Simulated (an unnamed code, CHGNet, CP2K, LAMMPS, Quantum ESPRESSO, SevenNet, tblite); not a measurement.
# How stiff is glassy 72SiO2-17Al2O3-6BaO-6ZnO (mol %) (116 atoms)? Programs compared

Aim: pressure against volume for glassy 72SiO2-17Al2O3-6BaO-6ZnO (mol %) (116 atoms), with plane waves as the reference.

Results are calculated, not measured.

## Step 1: The cell

The cell holds 116 atoms (26 Si, 12 Al, 2 Ba, 2 Zn and 74 O), with edges of 11.98, 11.98 and 11.98 Å. Recipe: 116 atoms (26 Si, 12 Al, 2 Ba, 2 Zn, 74 O) placed at random at 2.55 g/cm³, melted at 4000 K for 10 ps at fixed volume with the Morse and Coulomb pair potential with partial charges (Pedone, Malavasi, Menziani, Cormack and Segre, J. Phys. Chem. B 110, 11780 (2006)). Quenched from 4000 K to 300 K at 50 K/ps and fixed volume, held 5 ps. Then the atoms were relaxed with SevenNet 0 in the fixed cell.

Bonds by pair of elements; cutoffs follow the first minimum of g(r), held within bounds set by covalent radii, and pairs that aren't listed don't count as bonded:

```tsv
pair A-B	cutoff (Å)	bonds	mean length (Å)	spread (Å)	shortest (Å)	B about A	A about B
O-Si	2.12	104	1.64	0.033	1.58	1.41	4
O-Al	2.19	48	1.8	0.082	1.68	0.649	4
O-Ba	3.29	14	2.89	0.213	2.47	0.189	7
O-Zn	2.2	6	1.97	0.111	1.84	0.081	3
```

## Step 2: The reference input

Quantum ESPRESSO 7.5: Kohn-Sham DFT, PBE, SSSP efficiency 1.3.0 pseudopotentials, plane waves. Its input, pw.in, for the unchanged cell:

```
&control
  calculation = 'scf'
  pseudo_dir = './pseudo'
  outdir = './tmp'
  disk_io = 'none'
  tprnfor = .true.
  tstress = .true.
/
&system
  ibrav = 0
  nat = 116
  ntyp = 5
  ecutwfc = 60
  ecutrho = 480
  nosym = .true.
  occupations = 'smearing'
  smearing = 'fd'
  degauss = 0.003675
/
&electrons
  conv_thr = 5.8e-07
  electron_maxstep = 100
  mixing_beta = 0.4
  mixing_mode = 'plain'
  diagonalization = 'david'
/
ATOMIC_SPECIES
Si 28.085 Si.upf
Al 26.982 Al.upf
Ba 137.327 Ba.upf
Zn 65.380 Zn.upf
O 15.999 O.upf
CELL_PARAMETERS angstrom
11.98450 0.00000 0.00000
0.00000 11.98450 0.00000
0.00000 0.00000 11.98450
ATOMIC_POSITIONS crystal
Si 0.59397 0.73004 0.23398
Si 0.13438 0.75567 0.14901
Si 0.34288 0.03590 0.37843
Si 0.03286 0.21538 0.67396
[... 110 atom lines left out ...]
O 0.02867 0.02973 0.97657
O 0.34252 0.61647 0.89724
K_POINTS gamma
```

```console
$ OMP_NUM_THREADS=1 mpirun -np 4 pw.x -in pw.in > output.txt
```

Run time: 12 min. Hardware: 4 MPI ranks of Arm Neoverse V1, shared host; peak memory 6.2 GiB; 46 min of CPU time.

It converged with an r.m.s. force component of 0.060 eV/Å and a pressure of -1.1 GPa.

## Step 3: The levels

Every level solves the same cells as single points. CPU time is summed over a level's finished runs, on a host shared with the other runs, so it is rough; the force column is the median over cells of the r.m.s. difference of force components from the reference.

| level | basis or training data | k-points | runs finished | CPU time | peak memory (GiB) | force difference (meV/Å) |
| --- | --- | --- | --- | --- | --- | --- |
| QE, PBE | plane waves, SSSP efficiency, 60/480 Ry | Γ | 3 of 3 | 2.2 h | 6.3 | reference |
| CP2K double zeta, PBE | DZVP-UZH, GTH-PBE potentials, 800 Ry | Γ | 3 of 3 | - | - | 90 |
| tblite GFN1-xTB | tight binding with its own dispersion term | Γ | 3 of 3 | - | - | 546 |
| CHGNet r2SCAN | trained on r2SCAN plane-wave data | - | 3 of 3 | - | - | 184 |
| SevenNet 0 | trained on PBE(+U) plane-wave data | - | 3 of 3 | - | - | 58 |

The reference's own r.m.s. force component runs from 57 to 63 meV/Å over these cells. SevenNet 0 relaxed the atoms, so in the cells that it relaxed its own forces are small, and its entry isn't an independent test there.

## Step 4: Pressure against volume

The cell is scaled evenly, and at each volume SevenNet 0 relaxes the atoms again before the single points. The unchanged volume is 14.839 Å³ an atom. Pressures in GPa:

```tsv
level	-3 %	0	+3 %
QE, PBE	0.54	-1.10	-2.73
CP2K double zeta, PBE	0.47	-1.13	-2.71
tblite GFN1-xTB	-7.42	-7.80	-8.36
CHGNet r2SCAN	-3.81	-5.07	-6.39
SevenNet 0	0.32	-1.30	-2.91
```

Energy less that of the unchanged cell at the same level, in meV an atom:

```tsv
level	-3 %	+3 %
QE, PBE	-0.84	5.10
CP2K double zeta, PBE	-1.80	6.03
tblite GFN1-xTB	-33.44	32.05
CHGNet r2SCAN	-5.77	9.71
SevenNet 0	-1.47	5.84
```

## Step 5: Moduli

From the three volumes nearest the unchanged one: B from the slope of pressure against ln V and from the curvature of the energy, the pressure that the slope of the energy implies, and the volume change at which the printed pressure crosses zero (a dash if it doesn't within the range).

```tsv
level	B from pressures (GPa)	B from energies (GPa)	printed pressure (GPa)	pressure from energies (GPa)	zero pressure at (%)
QE, PBE	54.4	51.1	-1.10	-1.07	-2.0
CP2K double zeta, PBE	53.1	50.7	-1.13	-1.41	-2.1
tblite GFN1-xTB	15.6	-16.6	-7.80	-11.78	-
CHGNet r2SCAN	43.0	47.2	-5.07	-2.79	-
SevenNet 0	53.7	52.5	-1.30	-1.32	-2.4
```

As a check by hand on the reference: from -3 to +3 % the pressure falls by 3.27 GPa while ln V grows by 0.0600, a ratio of 54.4 GPa.

Gap between the highest filled and the lowest empty level on the runs' k-points, in eV:

```tsv
level	-3 %	0	+3 %
QE, PBE	2.95	2.82	2.72
CP2K double zeta, PBE	2.93	2.80	2.70
```

## Step 6: What came out

The plane-wave reference (PBE) gives a bulk modulus of 54.4 GPa from its pressures, at a volume where its pressure is -1.10 GPa; that pressure crosses zero at -2.0 %. Other programs at PBE: CP2K double zeta, PBE 53.1 GPa (-2 %); its pressure lies -0.03 GPa from the reference's. Learned potentials: CHGNet r2SCAN 43.0 GPa (-21 %) and SevenNet 0 53.7 GPa (-1 %); their pressures lie -3.97 to -0.20 GPa from the reference's.

Tight binding: tblite GFN1-xTB 15.6 GPa (-71 %); its pressure lies -6.70 GPa from the reference's. The moduli are read at one volume but at unlike pressures, and a cell under tension is as a rule softer than one under compression. Moduli from the energies run from -17 to 52 GPa and part from those from pressures by as much as -207 % (tblite GFN1-xTB); they rest on small differences of energy. A negative modulus (tblite GFN1-xTB) is no property of the material. Where other levels give a positive one on the same cells, the fault lies with that level's energies; else the atoms may sit in unlike minima at the volumes used. Printed pressure and the slope of the energy part noticeably for tblite GFN1-xTB and CHGNet r2SCAN; the atoms move along a path that isn't these levels' own, so their forces do work along it, and an error in the stress can't be told from that. The reference's gap falls as the cell grows, from 2.95 eV at -3 % to 2.72 eV at +3 %.

Caveats: The atoms follow SevenNet 0, not each level's own minimum, so these moduli only approach relaxed ones and hang on that choice. Three points at finite strain give rough moduli, at the given volume rather than at zero pressure. Pressures at a fixed plane-wave cutoff or in a small atom-centred basis hold some basis error. The quench rate of 50 K/ps is many orders above laboratory rates, so the cell is likely richer in defects and strain than a real sample. The reference samples only Γ, in a cell whose shortest periodic width is 12 Å. Spin–orbit coupling is left out, which matters for the levels of the heavy elements. The reference isn't exact: its cutoffs and mesh weren't converged further here. Where levels are smeared, the DFT runs use Fermi–Dirac occupations at 580 K (0.05 eV), and energies are free energies.

[Logs are printed without paths, hosts, clocks, repeated set-up lines and the standing remarks that a program may print on its own settings, such as how far it seeks lower states.]

[Hosts, paths, dates, database ids (printed as entryN), source tags and the programs' standing remarks are cut or masked in the printed files.]
